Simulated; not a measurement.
# The substitutional impurity Sc_Si in SiC (P6_3mc) at charge −1, part 2 of 2

Wanted: the geometry of Sc_Si at charge −1 in SiC (P6_3mc), and the states that it brings. We take a cell of 108 host atoms with 1 Si taken out and 1 Sc put in.

Plane-wave PAW DFT, r2SCAN; relaxation and single points of a defect supercell at fixed charge in a uniform background.

So far: The starting structure; Geometry, r2SCAN.

**3. Levels and charges at this geometry**

Level of this step: plane-wave PAW DFT, r2SCAN; single point of a charged defect supercell on the structure relaxed with r2SCAN; PAW set soft_1.

Defect states can disperse in a cell of this size, so the energy is taken again at a 2×2×2 shifted mesh, on the relaxed structure. This run also reports how far each state near the gap is spread.

The sampling is now a 2×2×2 shifted mesh.

Input file qm1.point/input.yaml:

```yaml
crystal:
  checkpoint: "../qm1.relax.run"
  host: checkpoint
total_charge: -1
basis:
  ecutwfc: 500
  xc_grid: 2
hamiltonian:
  xc: r2scan
  pseudopotentials: { kind: paw, paw: { folder: soft_1 } }
kpoints:
  mp_grid: { grid: [2, 2, 2], shift: [0.5, 0.5, 0.5] }
scf:
  occupations: { method: fermi_dirac, width: 0.01 }
  max_iter: 60
output:
  forces: true
  eigenvalues: true
  charged_corrections:
    epsilon: [7.09, 7.09, 7.35]
    static_epsilon: [10.43, 10.43, 10.95]
    defect_position: [0.666667, 0.666667, 0.499722]
  eigenstates: { localisation: true }
  populations: true
  band_densities: [{ bands: [v1, v1] }, { bands: [c1, c1] }]
  write_density: true
  write_potential: true
  volumetric_format: npy
checkpoint:
  read: "../qm1.relax.run"
  write: "../qm1.point.run"
  compress: false
  write_wavefunctions: false
  write_every: 100000
```

Run with:

```console
> dft run input.yaml --threads 4 --pin off --max-ram 15073MiB --backend cpu --events-out ev --progress --plain --runs-dir out
```

Numbers of over 12 decimals in the logs are rounded to 6 here.

Output:

```text
[...]
crystal.checkpoint: the structure is that of <dir>, a `relax` run, at its step 5: its result, under r2scan at a charge of -1 e; 108 atoms read, 0 with a starting moment; crystal.structure_sha256 for this input is
[...]
Crystal: 108 atoms, lattice volume = 1116.095 Å³
Basis set: ecut = 500 eV, 28399 PW (Γ), exchange–correlation on 144×144×240 points (8 copies of the dense FFT grid, shifted against one another)
Bands: 328, of which v1, the nominal top of the filled ones, is band 220 counted from 1 (219 counted from 0)
Symmetry: 1 space group operations
[...]
k-points: 4 of 8 (time reversal used)
[...]
SCF iter   7: F=-49620.715664 eV  HF=-49620.715664 eV  |F-HF|=5.97e-10  |Δ(HF+E_count)|=   2.61e-8  Δρ=1.00e-6  dr2=1.11e-8  dr2_τ=1.01e-9  ethr=2.27e-11  ⟨swp⟩=13.8  Hψ=8813  notcnv=0
SCF 1 converged in 7 iterations: F = -49620.715664 eV  dr2 = 1.11e-8
[...]
SCF converged after 7 iterations
Free energy (F): -49620.715664 eV
[...]
Internal energy: -49620.715664 eV  (E = F + TS)
E sigma→0 (E₀):  -49620.715664 eV
Fermi energy:    10.887971 eV
[...]
--- Forces (eV/Å), atoms counted from 1 ---
  atom   1  Si     0.04235010    -0.02046041     0.03830344
  atom   2  Si    -0.04149206     0.02723593     0.03780789
  [... 2 atoms left out ...]
  atom   5  Si    -0.04271476    -0.03389587    -0.02356796
  [... 23 atoms left out ...]
  atom  29  Si     0.09538084    -0.04477716    -0.01842989
  [... 23 atoms left out ...]
  atom  53  Si     0.01125748     0.05688330    -0.02226709
  [... 5 atoms left out ...]
  atom  59  C     -0.14534522    -0.00154469    -0.07224545
  [... 5 atoms left out ...]
  atom  65  Si     0.07632829     0.01184088     0.04820687
  [... 5 atoms left out ...]
  atom  71  C     -0.15811902     0.08679964    -0.02374961
  [... 17 atoms left out ...]
  atom  89  Si     0.08119088    -0.05681110    -0.01915117
  [... 11 atoms left out ...]
  atom 101  Sc     0.26241962    -0.13748837     0.19175749
  [... 2 atoms left out ...]
  atom 104  C      0.08785584    -0.06051481    -0.16128224
  [... 2 atoms left out ...]
  atom 107  C     -0.07864048     0.11471283    -0.07320699
  [... 1 atom left out ...]
  max |Σ_I F_I| component: 6.79e-2 eV/Å
[...]
F Makov-Payne    = n/a  (the rows are of the electrons' constant alone; dft place-levels tells what screens the charge)
[...]
--- Band table (eV) ---
[...]
[... further k-points left out ...]
--- Löwdin populations: 108 sites ---
  site symbol       q [e]
     0     Si      2.9390
     1     Si      2.9431
  [... 2 atoms left out ...]
     4     Si      2.9526
  [... 23 atoms left out ...]
    28     Si      2.9494
  [... 23 atoms left out ...]
    52     Si      2.9528
  [... 5 atoms left out ...]
    58      C      5.0386
  [... 5 atoms left out ...]
    64     Si      2.9516
  [... 5 atoms left out ...]
    70      C      5.0361
  [... 17 atoms left out ...]
    88     Si      2.9495
  [... 11 atoms left out ...]
   100     Sc     10.0567
  [... 2 atoms left out ...]
   103      C      5.0453
  [... 2 atoms left out ...]
   106      C      5.0388
  [... 1 atom left out ...]
  spilling = 0.010097 (of n_electrons = 440.000000)
--- Band densities, each state counted as filled ---
  window                                       electrons  max residual (eV)  cut levels
  bands: [v1, v1]                               2.000000             3.1e-9           0
  bands: [c1, c1]                               2.000000             4.8e-4           0
```

Elapsed: 3.8 min, on 4 threads of Arm Neoverse V1, shared host; peak memory 8.2 GiB; 15 min of CPU time.

Under r2SCAN at a 2×2×2 shifted mesh the largest force component on this structure is 0.26 eV/Å, so it isn't at rest in these settings.

From eigenstates.tsv, first k-point; energies on the run's zero. The participation number counts the atoms that a state is spread over, of 108; bands count from 0.

| spin | band | energy (eV) | occupation | participation | largest share on | share |
| --- | --- | --- | --- | --- | --- | --- |
| both | 214 | 8.983 | 2.00 | 63.6 | C71 | 0.04 |
| both | 215 | 9.025 | 2.00 | 73.1 | C107 | 0.03 |
| both | 216 | 9.147 | 2.00 | 65.6 | C104 | 0.05 |
| both | 217 | 9.273 | 2.00 | 22.1 | C107 | 0.13 |
| both | 218 | 9.620 | 2.00 | 11.2 | C104 | 0.21 |
| both | 219 | 9.716 | 2.00 | 9.0 | C71 | 0.26 |
| both | 220 | 12.254 | 0.00 | 94.9 | Sc101 | 0.03 |
| both | 221 | 12.270 | 0.00 | 87.8 | Si64 | 0.02 |
| both | 222 | 12.544 | 0.00 | 92.4 | Sc101 | 0.03 |
| both | 223 | 12.602 | 0.00 | 82.9 | Sc101 | 0.03 |
| both | 224 | 12.818 | 0.00 | 98.1 | Sc101 | 0.04 |

Under r2SCAN at the first k-point of a 2×2×2 shifted mesh, the highest filled state is spread over 9 of 108 atoms, and the lowest empty one, 2.54 eV above it, is spread over 95 of 108 atoms.

Löwdin populations of the atoms near the centre, and their excess over far atoms of the same element, which can also hold differences between inequivalent host sites (the log counts sites from 0):

| atom | distance from the centre (Å) | electrons | excess |
| --- | --- | --- | --- |
| Sc101 | 0.04 | 10.057 | - |
| C59 | 2.07 | 5.039 | 0.056 |
| C107 | 2.07 | 5.039 | 0.056 |
| C71 | 2.09 | 5.036 | 0.053 |
| C104 | 2.13 | 5.045 | 0.063 |
| Si89 | 3.08 | 2.950 | 0.002 |
| Si29 | 3.08 | 2.949 | 0.002 |
| Si53 | 3.08 | 2.953 | 0.005 |

Smooth density of the highest filled band in the ac plane at fractional y = 0.667, through the centre, with atoms of Si and C and Sc within 0.45 Å of it.

Ten steps, logarithmic in the rise over the least value, from '_' (0.00 × 1e-2 Å⁻³) to '@' (9.54 × 1e-2 Å⁻³), each cell a mean:
```
____________________________________________________
____________________________________________________
..______________....________________________________
..________________....______________________________
____________________________________________________
________..__________________________________________
______..::::..__________..::::..________..::::..____
______..::::..________..::::::..________..::--::..__
____________________......__....________..__..::::..
____::::....::..__..::..::--====::__::--====::..::::
..--==++======--..::--::++####**----++**####++::::--
..==++++====++==::..::--++####%%%%@@@@%%%%##**--::::
....----::::::::......::--==++%%@@@@@@##++====::....
::..____________....______..::==++==::........____..
::..__________..::::..________::==++==::__________..
..______________......________..--==--____________..
____________________________....----::..____________
____________________________________________________
____________________________________________________
____________________________________________________
____________________________________________________
____________________________________________________
____________________________________________________
____________________________________________________
```
Columns run along a (9.2 Å), rows up along c (15.1 Å). Atoms in or near the plane, at fractional coordinates: Si at (0.00, 0.50), Si at (0.00, 0.00), C at (0.00, 0.87), C at (0.00, 0.37), Si at (0.33, 0.50), Si at (0.33, 0.00), C at (0.33, 0.87), C at (0.33, 0.37), Sc at (0.67, 0.50), Si at (0.67, 0.00), C at (0.67, 0.87), C at (0.67, 0.36).

Smooth density of the lowest empty band in the ac plane at fractional y = 0.667, through the centre, with atoms of Si and C and Sc within 0.45 Å of it.

Ten steps, logarithmic in the rise over the least value, from '0' (0.01 × 1e-2 Å⁻³) to '9' (1.80 × 1e-2 Å⁻³), each cell a mean:
```
35666666444445555335555554
54444555665444455543444555
65311135775322235653122345
53344435775333335654333345
22456643443344433322344433
01356542000234421001333210
01345422211245421111133311
33332455554433345555423443
44434567766543567777654444
44321356665432467777643344
33222224553211247876322223
22233211224555568997445542
23322223335666668986666653
45433345554455556765555432
54322235663223444443333344
55444336775444335664333345
34555544444566543455566532
02445431014566531024566530
34455322344566532344554332
66654567777644566677634666
77643688888753677888755777
76643578887641467877643577
65442357876433456775412467
44556665542345555444444554
```
Columns run along a (9.2 Å), rows up along c (15.1 Å). Atoms in or near the plane, at fractional coordinates: Si at (0.00, 0.50), Si at (0.00, 0.00), C at (0.00, 0.87), C at (0.00, 0.37), Si at (0.33, 0.50), Si at (0.33, 0.00), C at (0.33, 0.87), C at (0.33, 0.37), Sc at (0.67, 0.50), Si at (0.67, 0.00), C at (0.67, 0.87), C at (0.67, 0.36).

Electrostatic potential energy in the ac plane at fractional y = 0.667, through the centre, with atoms of Si and C and Sc within 0.45 Å of it. With pseudopotentials it is smooth inside the atoms' cores, unlike the true potential.

Ten even steps from '_' (-33 eV) to '@' (13 eV), each cell a mean:
```
--::**%%@@@@##--------##@@@@%%++::--::==%%@@@@%%==::
**##%%@@@@@@@@%%****%%@@@@@@@@%%##****%%@@@@@@@@%%**
__::##@@@@@@%%==____==%%@@@@@@%%::__..**@@@@@@@@**..
::==########%%++::::**%%####%%%%==::--##%%####%%##--
@@@@@@%%####%%@@@@@@@@%%####%%@@@@@@@@@@%%####%%@@@@
@@@@@@@@@@@@@@@@@@@@@@@@@@@@@@@@@@@@@@@@@@@@@@@@@@@@
@@@@@@%%%%%%@@@@@@@@@@@@%%%%@@@@@@@@@@@@@@%%%%@@@@@@
@@@@%%######%%@@@@@@@@%%######@@@@@@@@@@%%####%%@@@@
@@@@@@%%##%%%%@@@@@@@@%%%%##%%@@@@@@@@@@%%####%%@@@@
@@@@@@@@@@@@@@@@@@@@@@@@@@@@@@@@@@@@@@@@@@@@@@@@@@@@
++**%%@@@@@@%%##++++##@@@@@@@@%%**++**%%@@@@@@@@##++
++::++%%@@%%**::====::##@@@@%%==______--%%@@@@##----
--::**%%@@@@##----::--##@@@@%%++..__..==%%@@@@%%==::
**##@@@@@@@@@@%%****%%@@@@@@@@%%##**##%%@@@@@@@@%%##
__--%%@@@@@@%%==____++%%@@@@@@%%==::==%%@@@@@@@@**..
::==%%######%%++::::**%%####%%##..__..**%%####%%**::
@@@@@@%%####%%@@@@@@@@%%####%%@@%%##%%@@%%####%%@@@@
@@@@@@@@@@@@@@@@@@@@@@@@@@@@@@@@@@@@@@@@@@@@@@@@@@@@
@@@@@@%%%%%%@@@@@@@@@@@@%%%%@@@@@@@@@@@@@@%%%%@@@@@@
@@@@%%##**##%%@@@@@@@@%%######%%@@@@@@@@%%####%%@@@@
@@@@%%%%##%%%%@@@@@@@@%%####%%@@@@@@@@@@%%####%%@@@@
@@@@@@@@@@@@@@@@@@@@@@@@@@@@@@@@@@@@@@@@@@@@@@@@@@@@
++**%%@@@@@@%%##++++##%%@@@@@@%%**++**%%@@@@@@@@##**
++::++%%@@%%**::====::**%%@@%%++::==----##@@@@##----
```
Columns run along a (9.2 Å; values clipped at the 3rd and 97th percentile), rows up along c (15.1 Å). Atoms in or near the plane, at fractional coordinates: Si at (0.00, 0.50), Si at (0.00, 0.00), C at (0.00, 0.87), C at (0.00, 0.37), Si at (0.33, 0.50), Si at (0.33, 0.00), C at (0.33, 0.87), C at (0.33, 0.37), Sc at (0.67, 0.50), Si at (0.67, 0.00), C at (0.67, 0.87), C at (0.67, 0.36).

From the caveats of place-levels on the r2SCAN run of this state at a 2×2×2 shifted mesh, each cut to its opening words:

- charge −1: it parts from the run at its places by a charge that spreads by about 1.8 Å along one vector (1.4 Å or more is wide), by its potential at epsilon [7.09, 7.09, [...]

**4. Summary of results**

```yaml
charge: −1
total_moment: none, the run has no spin polarisation
energy_gained_in_the_first_finished_relaxation_of_this_state_as_set_up: 6.31 eV, from the randomly displaced start
largest_displacement_from_the_ideal_sites: 0.23 Å
neighbours_of_sc101: C 2.08, C 2.09, C 2.09, C 2.10, Si 3.07, Si 3.07, Si 3.08, Si 3.09, Si 3.09, Si 3.09, Si 3.09, Si 3.10, Si 3.10, Si 3.12 Å
move_of_sc101_off_its_site: 0.04 Å
highest_filled_state_at_the_first_k_point: spread over 9 of 108 atoms
lowest_empty_state_at_the_first_k_point: 2.54 eV above it, spread over 95 of 108 atoms
```

In words: At charge −1 the cell relaxes by 6.31 eV from its start (a figure that depends in part on that start) in its first finished relaxation; after the last one (r2SCAN) atoms stand up to 0.23 Å from the ideal sites; at the first k-point the highest filled state is spread over 9 of 108 atoms and the lowest empty one lies 2.54 eV above it. place-levels (r2SCAN) holds charge −1 at 0 μB (lowest) and 2 μB (2.37 eV over the lowest), and puts (0/−1) at 0.36 eV above the valence top, with a gap of 2.37 eV. The energy fell by 6.310 eV from the randomly displaced start; against the sites as typed, C104 ends farthest off, by 0.23 Å, once the mean shift is taken out. Against a neutral run at the same places, place-levels reads the difference in charge as wide (1.76 Å where it is widest against the cell, wide from 1.39 Å); the carrier so read can be that of either run. Limits: r2SCAN makes the gap too small and tends to spread out bound carriers; force components of up to 0.26 eV/Å remain in a run at the final settings.

[Logs are printed without paths, hosts, clocks, repeated set-up lines and the standing remarks that a program may print on its own settings, such as how far it seeks lower states.]

[Hosts, paths, dates, database ids (printed as entryN), source tags and the programs' standing remarks are cut or masked in the printed files.]

[A defect's name tells the site on which it was built; relaxed atoms can leave that site.]

[For some hosts the program warned that the k-mesh of the response run may be too coarse for force constants and the static dielectric constant; such warnings are not shown here.]
